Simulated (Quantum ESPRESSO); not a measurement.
# Angle-resolved view of the (211) face of fcc Al (16-atom slab), part 3 of 7

Wanted: the bands by layer, the work function or ionisation potential, and valence spectra of the (211) face of fcc Al (16-atom slab).

Quantum ESPRESSO 7.5; DFT, PBEsol, plane waves, ultrasoft GBRV pseudopotentials, scalar-relativistic.

So far. Step 2 (The crystal that the slab is cut from: self-consistent …): The run ends at a pressure of -2.10 GPa.

## (4) Projected DOS and spectra

projwfc.x splits the states by atom and shell, which the spectra need, since each shell has its own cross section.

projwfc.in reads:

```
&projwfc
  prefix = 'pes'
  outdir = './tmp'
  filpdos = 'pes'
  ngauss = 0
  degauss = 0.00735
  DeltaE = 0.05
  Emin = -22.17
  Emax = 19.83
/
```

The run is started by

```console
> OMP_NUM_THREADS=1 mpirun -n 4 projwfc.x -nk 4 -in projwfc.in > projwfc.out
```

Log:

```text
[banner, memory and clock lines left out]
Program PROJWFC v.7.5 starts

          URL

     ./tmp/pes.save/

     IMPORTANT: XC functional enforced from input :
     Exchange-correlation= PBESOL
                           (   1   4  10   8   0   0   0)
     Any further DFT definition will be discarded
     Please, verify this is what you really want

     G-vector sticks info

     Gaussian broadening (read from input): ngauss,degauss=   0    0.007350

     Calling projwave ....

  Problem Sizes
  natomwfc =            4
  nbnd     =           14
  nkstot   =          256
  npwx     =          531
  nkb      =            9

     Atomic states used for projection
     (read from pseudopotential files):

     state #   1: atom   1 (Al ), wfc  1 (l=0 m= 1)
     state #   2: atom   1 (Al ), wfc  2 (l=1 m= 1)
     state #   3: atom   1 (Al ), wfc  2 (l=1 m= 2)
     state #   4: atom   1 (Al ), wfc  2 (l=1 m= 3)

 k =   0.0000000000  0.0000000000  0.0000000000
==== e(   1) =    -3.33738 eV ====
     psi = 0.994*[#   1]
    |psi|^2 = 0.994
==== e(   2) =    20.35392 eV ====

    |psi|^2 = 0.000
==== e(   3) =    20.35392 eV ====

    |psi|^2 = 0.000
==== e(   4) =    20.35392 eV ====

    |psi|^2 = 0.000
==== e(   5) =    21.57663 eV ====
     psi = 0.312*[#   2]+0.312*[#   3]+0.312*[#   4]
    |psi|^2 = 0.935
==== e(   6) =    21.57663 eV ====
     psi = 0.312*[#   2]+0.312*[#   3]+0.312*[#   4]
    |psi|^2 = 0.935
==== e(   7) =    21.57663 eV ====
     psi = 0.312*[#   2]+0.312*[#   3]+0.312*[#   4]
    |psi|^2 = 0.935
==== e(   8) =    24.22923 eV ====

    |psi|^2 = 0.000
==== e(   9) =    27.04439 eV ====

    |psi|^2 = 0.000
==== e(  10) =    27.04439 eV ====

    |psi|^2 = 0.000
==== e(  11) =    29.59227 eV ====

    |psi|^2 = 0.000
==== e(  12) =    32.13886 eV ====
     psi = 0.018*[#   2]+0.018*[#   3]+0.018*[#   4]
    |psi|^2 = 0.053
==== e(  13) =    32.13886 eV ====
     psi = 0.018*[#   2]+0.018*[#   3]+0.018*[#   4]
    |psi|^2 = 0.053
==== e(  14) =    32.13886 eV ====
     psi = 0.018*[#   2]+0.018*[#   3]+0.018*[#   4]
    |psi|^2 = 0.053

 k =   0.0353553391  0.0353553391 -0.0353553391
==== e(   1) =    -3.26968 eV ====
     psi = 0.918*[#   1]+0.025*[#   2]+0.025*[#   3]+0.025*[#   4]
    |psi|^2 = 0.994
==== e(   2) =    19.01380 eV ====
     psi = 0.115*[#   2]+0.115*[#   3]+0.115*[#   4]+0.031*[#   1]
    |psi|^2 = 0.378
[...]
psi = 0.079*[#   2]+0.079*[#   3]+0.079*[#   4]
[...]
psi = 0.079*[#   2]+0.079*[#   3]+0.079*[#   4]
[...]
psi = 0.233*[#   2]+0.233*[#   3]+0.233*[#   4]
[...]
psi = 0.233*[#   2]+0.233*[#   3]+0.233*[#   4]
[...]
psi = 0.160*[#   2]+0.160*[#   3]+0.160*[#   4]+0.044*[#   1]
[...]
psi = 0.004*[#   2]+0.004*[#   3]+0.004*[#   4]+0.001*[#   1]
[...]
psi = 0.002*[#   2]+0.002*[#   3]+0.002*[#   4]
[...]
psi = 0.002*[#   2]+0.002*[#   3]+0.002*[#   4]
[...]
psi = 0.005*[#   2]+0.005*[#   3]+0.005*[#   4]
[...]
psi = 0.008*[#   2]+0.008*[#   3]+0.008*[#   4]+0.003*[#   1]
[...]
psi = 0.015*[#   2]+0.015*[#   3]+0.015*[#   4]
[...]
psi = 0.015*[#   2]+0.015*[#   3]+0.015*[#   4]
[...]
k =   0.0707106781  0.0707106781 -0.0707106781
[...]
psi = 0.757*[#   1]+0.079*[#   2]+0.079*[#   3]+0.079*[#   4]
[...]
psi = 0.139*[#   1]+0.138*[#   2]+0.138*[#   3]+0.138*[#   4]
[...]
psi = 0.147*[#   2]+0.147*[#   3]+0.147*[#   4]
[...]
psi = 0.080*[#   1]+0.075*[#   2]+0.075*[#   3]+0.075*[#   4]
[...]
psi = 0.007*[#   1]+0.006*[#   2]+0.006*[#   3]+0.006*[#   4]
[...]
psi = 0.007*[#   1]+0.007*[#   2]+0.007*[#   3]+0.007*[#   4]
[...]
psi = 0.001*[#   1]
[...]
k =   0.1060660172  0.1060660172 -0.1060660172
[...]
psi = 0.605*[#   1]+0.130*[#   2]+0.130*[#   3]+0.130*[#   4]
[...]
psi = 0.274*[#   1]+0.134*[#   2]+0.134*[#   3]+0.134*[#   4]
[...]
psi = 0.082*[#   1]+0.036*[#   2]+0.036*[#   3]+0.036*[#   4]
[...]
psi = 0.014*[#   1]+0.005*[#   2]+0.005*[#   3]+0.005*[#   4]
[...]
psi = 0.004*[#   1]+0.002*[#   2]+0.002*[#   3]+0.002*[#   4]
[...]
k =   0.1414213562  0.1414213562 -0.1414213562
[...]
psi = 0.495*[#   1]+0.166*[#   2]+0.166*[#   3]+0.166*[#   4]
[...]
psi = 0.003*[#   1]
[...]
k =   0.1767766953  0.1767766953 -0.1767766953
[...]
k =   0.2121320344  0.2121320344 -0.2121320344
[...]
psi = 0.012*[#   1]
[...]
psi = 0.002*[#   1]
[...]
k =   0.2474873734  0.2474873734 -0.2474873734
[...]
psi = 0.011*[#   1]
[...]
k =   0.2828427125  0.2828427125 -0.2828427125
[...]
psi = 0.018*[#   1]
[...]
psi = 0.010*[#   1]
[...]
k =   0.3181980515  0.3181980515 -0.3181980515
[...]
psi = 0.014*[#   1]
[...]
psi = 0.009*[#   1]
[...]
k =  -0.3535533906 -0.3535533906  0.3535533906
[...]
psi = 0.978*[#   1]
[...]
psi = 0.021*[#   1]
[...]
k =   0.0707106781  0.0000000000 -0.0000000000
[...]
k =   0.1060660172  0.0353553391 -0.0353553391
[...]
k =   0.1414213562  0.0707106781 -0.0707106781
[...]
k =   0.1767766953  0.1060660172 -0.1060660172
[...]
k =   0.2121320344  0.1414213562 -0.1414213562
[...]
psi = 0.001*[#   1]
[...]
psi = 0.002*[#   1]
[...]
psi = 0.002*[#   1]
[...]
psi = 0.006*[#   1]
[...]
psi = 0.001*[#   1]
[...]
psi = 0.002*[#   1]
[...]
psi = 0.001*[#   1]
[...]
psi = 0.002*[#   1]
[...]
==== e(  12) =    36.64
[... cut ...]
*[#   2]+0.004*[#   3]+0.004*[#   4]
[...]
psi = 0.002*[#   1]
[...]
psi = 0.002*[#   1]
[...]
k =   0.3889087297  0.1767766953 -0.0353553391
[...]
psi = 0.003*[#   1]
[...]
k =   0.4242640687  0.2121320344 -0.0707106781
[...]
k =  -0.2474873734 -0.4596194078  0.6010407640
[...]
k =  -0.2121320344 -0.4242640687  0.5656854249
[...]
k =  -0.1767766953 -0.3889087297  0.5303300859
[...]
psi = 0.002*[#   2]+0.002*[#   3]+0.002*[#   4]
[...]
k =  -0.1414213562 -0.3535533906  0.4949747468
[...]
psi = 0.003*[#   2]+0.003*[#   3]+0.003*[#   4]
[...]
psi = 0.001*[#   1]
[...]
psi = 0.003*[#   2]+0.003*[#   3]+0.003*[#   4]
[...]
k =  -0.1060660172 -0.3181980515  0.4596194078
[...]
psi = 0.218*[#   2]+0.218*[#   3]+0.218*[#   4]+0.155*[#   1]
[...]
psi = 0.060*[#   2]+0.060*[#   3]+0.060*[#   4]+0.004*[#   1]
[...]
psi = 0.014*[#   2]+0.014*[#   3]+0.014*[#   4]+0.010*[#   1]
[...]
psi = 0.017*[#   2]+0.017*[#   3]+0.017*[#   4]+0.003*[#   1]
[...]
psi = 0.004*[#   2]+0.004*[#   3]+0.004*[#   4]
[...]
psi = 0.001*[#   2]+0.001*[#   3]+0.001*[#   4]
[...]
psi = 0.003*[#   2]+0.003*[#   3]+0.003*[#   4]
[...]
psi = 0.001*[#   2]+0.001*[#   3]+0.001*[#   4]
[...]
|psi|^2 = 0.001
==== e(  13) =    42.63436 eV ====

    |psi|^2 = 0.001
==== e(  14) =    44.56008 eV ====

    |psi|^2 = 0.001

 k =  -0.0707106781 -0.2828427125  0.4242640687
==== e(   1) =     1.37742 eV ====
     psi = 0.305*[#   1]+0.230*[#   2]+0.230*[#   3]+0.230*[#   4]
    |psi|^2 = 0.995
==== e(   2) =     8.17147 eV ====
     psi = 0.241*[#   2]+0.241*[#   3]+0.241*[#   4]+0.238*[#   1]
    |psi|^2 = 0.961
==== e(   3) =    11.81407 eV ====
     psi = 0.270*[#   1]+0.206*[#   2]+0.206*[#   3]+0.206*[#   4]
    |psi|^2 = 0.889
==== e(   4) =    15.00370 eV ====
     psi = 0.203*[#   2]+0.203*[#   3]+0.203*[#   4]+0.153*[#   1]
    |psi|^2 = 0.762
==== e(   5) =    21.27172 eV ====
     psi = 0.069*[#   2]+0.069*[#   3]+0.069*[#   4]
    |psi|^2 = 0.206
==== e(   6) =    21.75363 eV ====
     psi = 0.013*[#   1]+0.006*[#   2]+0.006*[#
```

It took 0.88 s on 4 MPI ranks of Arm Neoverse V1, shared host; 3.3 s of CPU time.

Numbers from this step:

```yaml
zero_of_energy: Fermi level
share_of_occupied_states_in_no_projected_shell: 0.0149 of the occupied states in the window
dos_at_the_fermi_level: 0.454 states/eV/cell
```

This run's widths, added to any smearing of the DOS itself: Gaussian 0.2 eV, Lorentzian 0.05 eV plus 0.03 an eV of depth. Table of intensity by binding energy, zero at the Fermi level; values in % of the maximum within 13 eV:

| binding energy (eV) | 21.2 eV | 40.8 eV | 100 eV | 1486.7 eV | 9251.7 eV |
| --- | --- | --- | --- | --- | --- |
| -1.0 | 1.12 | 1.12 | 1.12 | 1.13 | 1.13 |
| -0.5 | 2.10 | 2.09 | 2.09 | 2.13 | 2.15 |
| 0.0 | 43.5 | 42.9 | 42.8 | 47.3 | 49.3 |
| 0.5 | 80.7 | 80.5 | 80.5 | 81.8 | 82.4 |
| 1.0 | 95.1 | 95.1 | 95.1 | 95.1 | 95.1 |
| 1.5 | 74.3 | 74.7 | 74.8 | 71.6 | 70.3 |
| 2.0 | 85.2 | 85.9 | 86.0 | 80.4 | 78.1 |
| 2.5 | 89.1 | 90.3 | 90.4 | 81.5 | 77.8 |
| 3.0 | 80.1 | 80.5 | 80.5 | 77.5 | 76.2 |
| 3.5 | 81.7 | 82.3 | 82.4 | 77.6 | 75.6 |
| 4.0 | 71.2 | 71.4 | 71.5 | 69.6 | 68.7 |
| 4.5 | 79.1 | 79.7 | 79.8 | 75.0 | 73.0 |
| 5.0 | 65.6 | 65.8 | 65.8 | 64.5 | 63.9 |
| 5.5 | 69.8 | 69.9 | 69.9 | 69.6 | 69.4 |
| 6.0 | 59.4 | 59.4 | 59.4 | 59.9 | 60.2 |
| 6.5 | 62.4 | 62.3 | 62.3 | 63.2 | 63.6 |
| 7.0 | 52.8 | 52.6 | 52.6 | 53.9 | 54.5 |
| 7.5 | 53.2 | 52.9 | 52.9 | 54.8 | 55.6 |
| 8.0 | 49.4 | 49.0 | 49.0 | 51.7 | 52.8 |
| 8.5 | 43.4 | 42.9 | 42.9 | 46.4 | 47.9 |
| 9.0 | 40.3 | 39.6 | 39.5 | 44.5 | 46.5 |
| 9.5 | 36.1 | 35.2 | 35.1 | 41.8 | 44.6 |
| 10.0 | 30.5 | 29.4 | 29.2 | 37.8 | 41.4 |
| 10.5 | 23.4 | 22.0 | 21.9 | 31.7 | 35.8 |
| 11.0 | 12.6 | 11.7 | 11.6 | 18.8 | 21.9 |

The spectra weight each projected shell by its atomic cross section (Dirac–Hartree–Slater) and angular factor, for unpolarised light with the analyser at 45° from the beam. Broadening, on top of any smearing of the DOS itself: a Gaussian of 0.2 eV and a Lorentzian of 0.05 eV plus 0.03 times the binding energy (full widths), Fermi edge at 300 K. Curves are cut 10 eV under the photon energy, above any shell that the free atom's threshold puts out of reach, or at the lower edge of the window: 11.2 eV at 21.2 eV, 11.5 eV at 40.8 eV, 11.5 eV at 100 eV, 11.5 eV at 1486.7 eV and 11.5 eV at 9251.7 eV. Dipole terms alone, which is rough above 3 keV; no background, satellites or final-state effects.

How the area divides among the shells (%):

| shell | 21.2 eV | 40.8 eV | 100 eV | 1486.7 eV | 9251.7 eV |
| --- | --- | --- | --- | --- | --- |
| Al 3s | 42.7 | 37.1 | 36.5 | 77.6 | 94.6 |
| Al 3p | 57.3 | 62.9 | 63.5 | 22.4 | 5.4 |

Cross sections used, in Mb an electron:

| shell | 21.2 eV | 40.8 eV | 100 eV | 1486.7 eV | 9251.7 eV |
| --- | --- | --- | --- | --- | --- |
| Al 3s | 0.15 | 0.15 | 0.053 | 3.5e-4 | 2.9e-6 |
| Al 3p | 0.070 | 0.10 | 0.040 | 4.0e-5 | 5.9e-8 |

At the Fermi level the DOS is 0.45 states/eV a cell, and on the broadened curves Al 3p holds 59 % of the total there.

## (5) Relaxation

System of this step: Al. The cell holds 16 atoms: 16 Al. Cell: a = 2.864 Å, b = 9.055 Å, c = 26.399 Å, α = 90.0°, β = 90.0°, γ = 129.2°. It derives from Al. How the cell was made: stoichiometric; both faces alike. Regions: L1, 1 atom (1 Al); L2, 1 atom (1 Al); L3, 1 atom (1 Al); mid, 4 atoms (4 Al); rest, 9 atoms (9 Al). Vacuum lies along c.

Levels and vacuum steps follow bond lengths, so the atoms are relaxed first. 6 atoms are held to stand for the bulk.

relax.in reads:

```
&control
  calculation = 'relax'
  prefix = 'pes'
  outdir = './tmp'
  pseudo_dir = './pp'
  tprnfor = .true.
  nstep = 45
  forc_conv_thr = 0.00117
/
&system
  ibrav = 0
  nat = 16
  ntyp = 1
  ecutwfc = 40.0
  ecutrho = 200.0
  occupations = 'smearing'
  nbnd = 37
  smearing = 'fd'
  degauss = 0.00367
/
&electrons
  conv_thr = 9.6e-08
  mixing_beta = 0.3
  electron_maxstep = 120
  mixing_mode = 'local-TF'
/
&ions
/
ATOMIC_SPECIES
Al 26.9815 al_pbesol_v1.uspp.F.UPF
CELL_PARAMETERS angstrom
 2.863506692 0.000000000 0.000000000
 -5.727013384 7.014130271 0.000000000
 0.000000000 0.000000000 26.399347697
ATOMIC_POSITIONS crystal
Al 0.708333333 0.854166667 0.734841933
Al 0.541666667 0.520833333 0.703529675
Al 0.375000000 0.187500000 0.672217418
Al 0.208333333 0.854166667 0.640905160
Al 0.041666667 0.520833333 0.609592902
Al 0.875000000 0.187500000 0.578280644 0 0 0
Al 0.708333333 0.854166667 0.546968387 0 0 0
Al 0.541666667 0.520833333 0.515656129 0 0 0
Al 0.375000000 0.187500000 0.484343871 0 0 0
Al 0.208333333 0.854166667 0.453031613 0 0 0
Al 0.041666667 0.520833333 0.421719356 0 0 0
Al 0.875000000 0.187500000 0.390407098
Al 0.708333333 0.854166667 0.359094840
Al 0.541666667 0.520833333 0.327782582
Al 0.375000000 0.187500000 0.296470325
Al 0.208333333 0.854166667 0.265158067
K_POINTS automatic
14 14 1 0 0 0
```

The run is started by

```console
> OMP_NUM_THREADS=1 mpirun -n 4 pw.x -nk 4 -in relax.in > relax.out
```

Log:

```text
[banner, memory and clock lines left out]
Program PWSCF v.7.5 starts

          URL

     Message from routine setup:
     using ibrav=0 with symmetry is DISCOURAGED, use correct ibrav instead

     G-vector sticks info

     bravais-lattice index     =            0
     lattice parameter (alat)  =       5.4112  a.u.
     unit-cell volume          =    3578.1771 (a.u.)^3
     number of atoms/cell      =           16
     number of atomic types    =            1
     number of electrons       =        48.00
     number of Kohn-Sham states=           37
     kinetic-energy cutoff     =      40.0000  Ry
     charge density cutoff     =     200.0000  Ry
     scf convergence threshold =      9.6E-08
     mixing beta               =       0.3000
     number of iterations used =            8  local-TF  mixing
     energy convergence thresh.=      1.0E-04
     force convergence thresh. =      1.2E-03
     Exchange-correlation= SLA  PW   PSX  PSC
                           (   1   4  10   8   0   0   0)
     nstep                     =           45

     celldm(1)=   5.411243  celldm(2)=   0.000000  celldm(3)=   0.000000
     celldm(4)=   0.000000  celldm(5)=   0.000000  celldm(6)=   0.000000

     crystal axes: (cart. coord. in units of alat)
               a(1) = (   1.000000   0.000000   0.000000 )
               a(2) = (  -2.000000   2.449490   0.000000 )
               a(3) = (   0.000000   0.000000   9.219237 )

     reciprocal axes: (cart. coord. in units 2 pi/alat)
               b(1) = (  1.000000  0.816497 -0.000000 )
               b(2) = (  0.000000  0.408248  0.000000 )
               b(3) = (  0.000000 -0.000000  0.108469 )

     PseudoPot. # 1 for Al read from file:
     ./pp/al_pbesol_v1.uspp.F.UPF
     Pseudo is Ultrasoft + core correction, Zval =  3.0
     Generated by new atomic code, or converted to UPF format
     Using radial grid of  893 points,  3 beta functions with:
                l(1) =   0
                l(2) =   1
                l(3) =   2
     Q(r) pseudized with  8 coefficients,  rinner =    0.900   0.900   0.900
                                                       0.900   0.900

     atomic species   valence    mass     pseudopotential
     Al                3.00    26.98150     Al( 1.00)

      2 Sym. Ops. (no inversion) found

   Cartesian axes

     site n.     atom                  positions (alat units)
         1        Al     tau(   1) = (  -1.0000000   2.0922725   6.7746822  )
         2        Al     tau(   2) = (  -0.5000000   1.2757759   6.4860070  )
         3        Al     tau(   3) = (   0.0000000   0.4592793   6.1973319  )
[...]
15        Al     tau(  15) = (   0.0000000   0.4592793   2.7332303  )
        16        Al     tau(  16) = (  -1.5000000   2.0922725   2.4445551  )

[...]
smearing contrib. (-TS)   =      -0.00379145 Ry
     internal energy E=F+TS    =    -106.41924391 Ry

     The total energy is F=E-TS. E is the sum of the following terms:
     one-electron contribution =    -775.82425817 Ry
     hartree contribution      =     401.34939121 Ry
     xc contribution           =     -67.40871658 Ry
     ewald contribution        =     335.46433963 Ry

     convergence has been achieved in   5 iterations

[...]
Forces acting on atoms (cartesian axes, Ry/au):

[...]
atom   15 type  1   force =     0.00000000   -0.00041384    0.00381362
     atom   16 type  1   force =     0.00000000    0.00188486    0.00946067

     Total force =     0.020810     Total SCF correction =     0.000370
     Energy error            =      4.7E-04 Ry
     Gradient error          =      9.5E-03 Ry/Bohr

     number of scf cycles    =   2
     number of bfgs steps    =   1

     energy             old  =    -106.4225639928 Ry
     energy             new  =    -106.4230353584 Ry

     CASE: energy            _new < energy            _old

     WARNING: bfgs curvature condition failed, Theta= 0.847
     new trust radius        =       0.0110401977 bohr
     new conv_thr            =       0.0000000045 Ry

ATOMIC_POSITIONS (crystal)
[...]
Al               0.2083333330        0.8541666670        0.4530316130    0   0   0
Al               0.0416666670        0.5208333330        0.4217193560    0   0   0
[...]
Al               0.3748731218        0.1874365609        0.2966366352
Al               0.2089470062        0.8544735036        0.2655726030

     XML data file
     NEW-OLD atomic charge density approx. for the potential

[...]
per-process dynamical memory:   321.8 Mb

     Self-consistent Calculation

[...]
Threshold (ethr) on eigenvalues was too large:
     Diagonalizing with lowered threshold

[...]
total energy              =    -106.42351830 Ry
     estimated scf accuracy    <          5.3E-09 Ry

     iteration #  8     ecut=    40.00 Ry     beta= 0.30
     Davidson diagonalization with overlap
     ethr =  1.11E-11,  avg # of iterations =  2.0

     negative rho (up, down):  4.238E-04 0.000E+00

     total energy              =    -106.42351830 Ry
     estimated scf accuracy    <       0.00000001 Ry

     iteration #  9     ecut=    40.00 Ry     beta= 0.30
     Davidson diagonalization with overlap
     ethr =  1.11E-11,  avg # of iterations =  2.0

     negative rho (up, down):  4.255E-04 0.000E+00

     End of self-consistent calculation

[...]
k = 0.3571 0.3791 0.0000 ( 152
[... cut ...]
   4.6731
[...]
k = 0.2143-0.0292 0.0000 ( 15320 PWs)   bands (ev):

[...]
k = 0.2143-0.0000 0.0000 ( 15323 PWs)   bands (ev):

[...]
3.3075   3.4576   3.9256   3.9939   4.4409

          k = 0.4286 0.3791 0.0000 ( 15198 PWs)   bands (ev):

[...]
1.1281   1.5912   1.7295   1.8393   2.1528   2.4987   2.6614   2.9360
     3.1552   3.3764   4.0813   4.0933   4.4733

          k = 0.4286 0.4082 0.0000 ( 15187 PWs)   bands (ev):

    -5.7833  -5.2100  -4.3026  -3.2827  -3.1535  -2.8865  -2.8566  -2.7223
    -2.3319
[key lines of the parts left out:]
the Fermi energy is     1.8655 ev
```

Wall time 34 min (4 MPI ranks).

The run was cut off at its time limit.

(Continued in part 4 of 7.)

[Logs are printed without paths, hosts, clocks, repeated set-up lines and the standing remarks that a program may print on its own settings, such as how far it seeks lower states.]

[Hosts, paths, dates, database ids (printed as entryN), source tags and the programs' standing remarks are cut or masked in the printed files.]

[Maps of the electrostatic potential energy from the unnamed code leave out the sawtooth potential of an applied field or a dipole correction, so their vacuum need not be flat; work functions include it.]
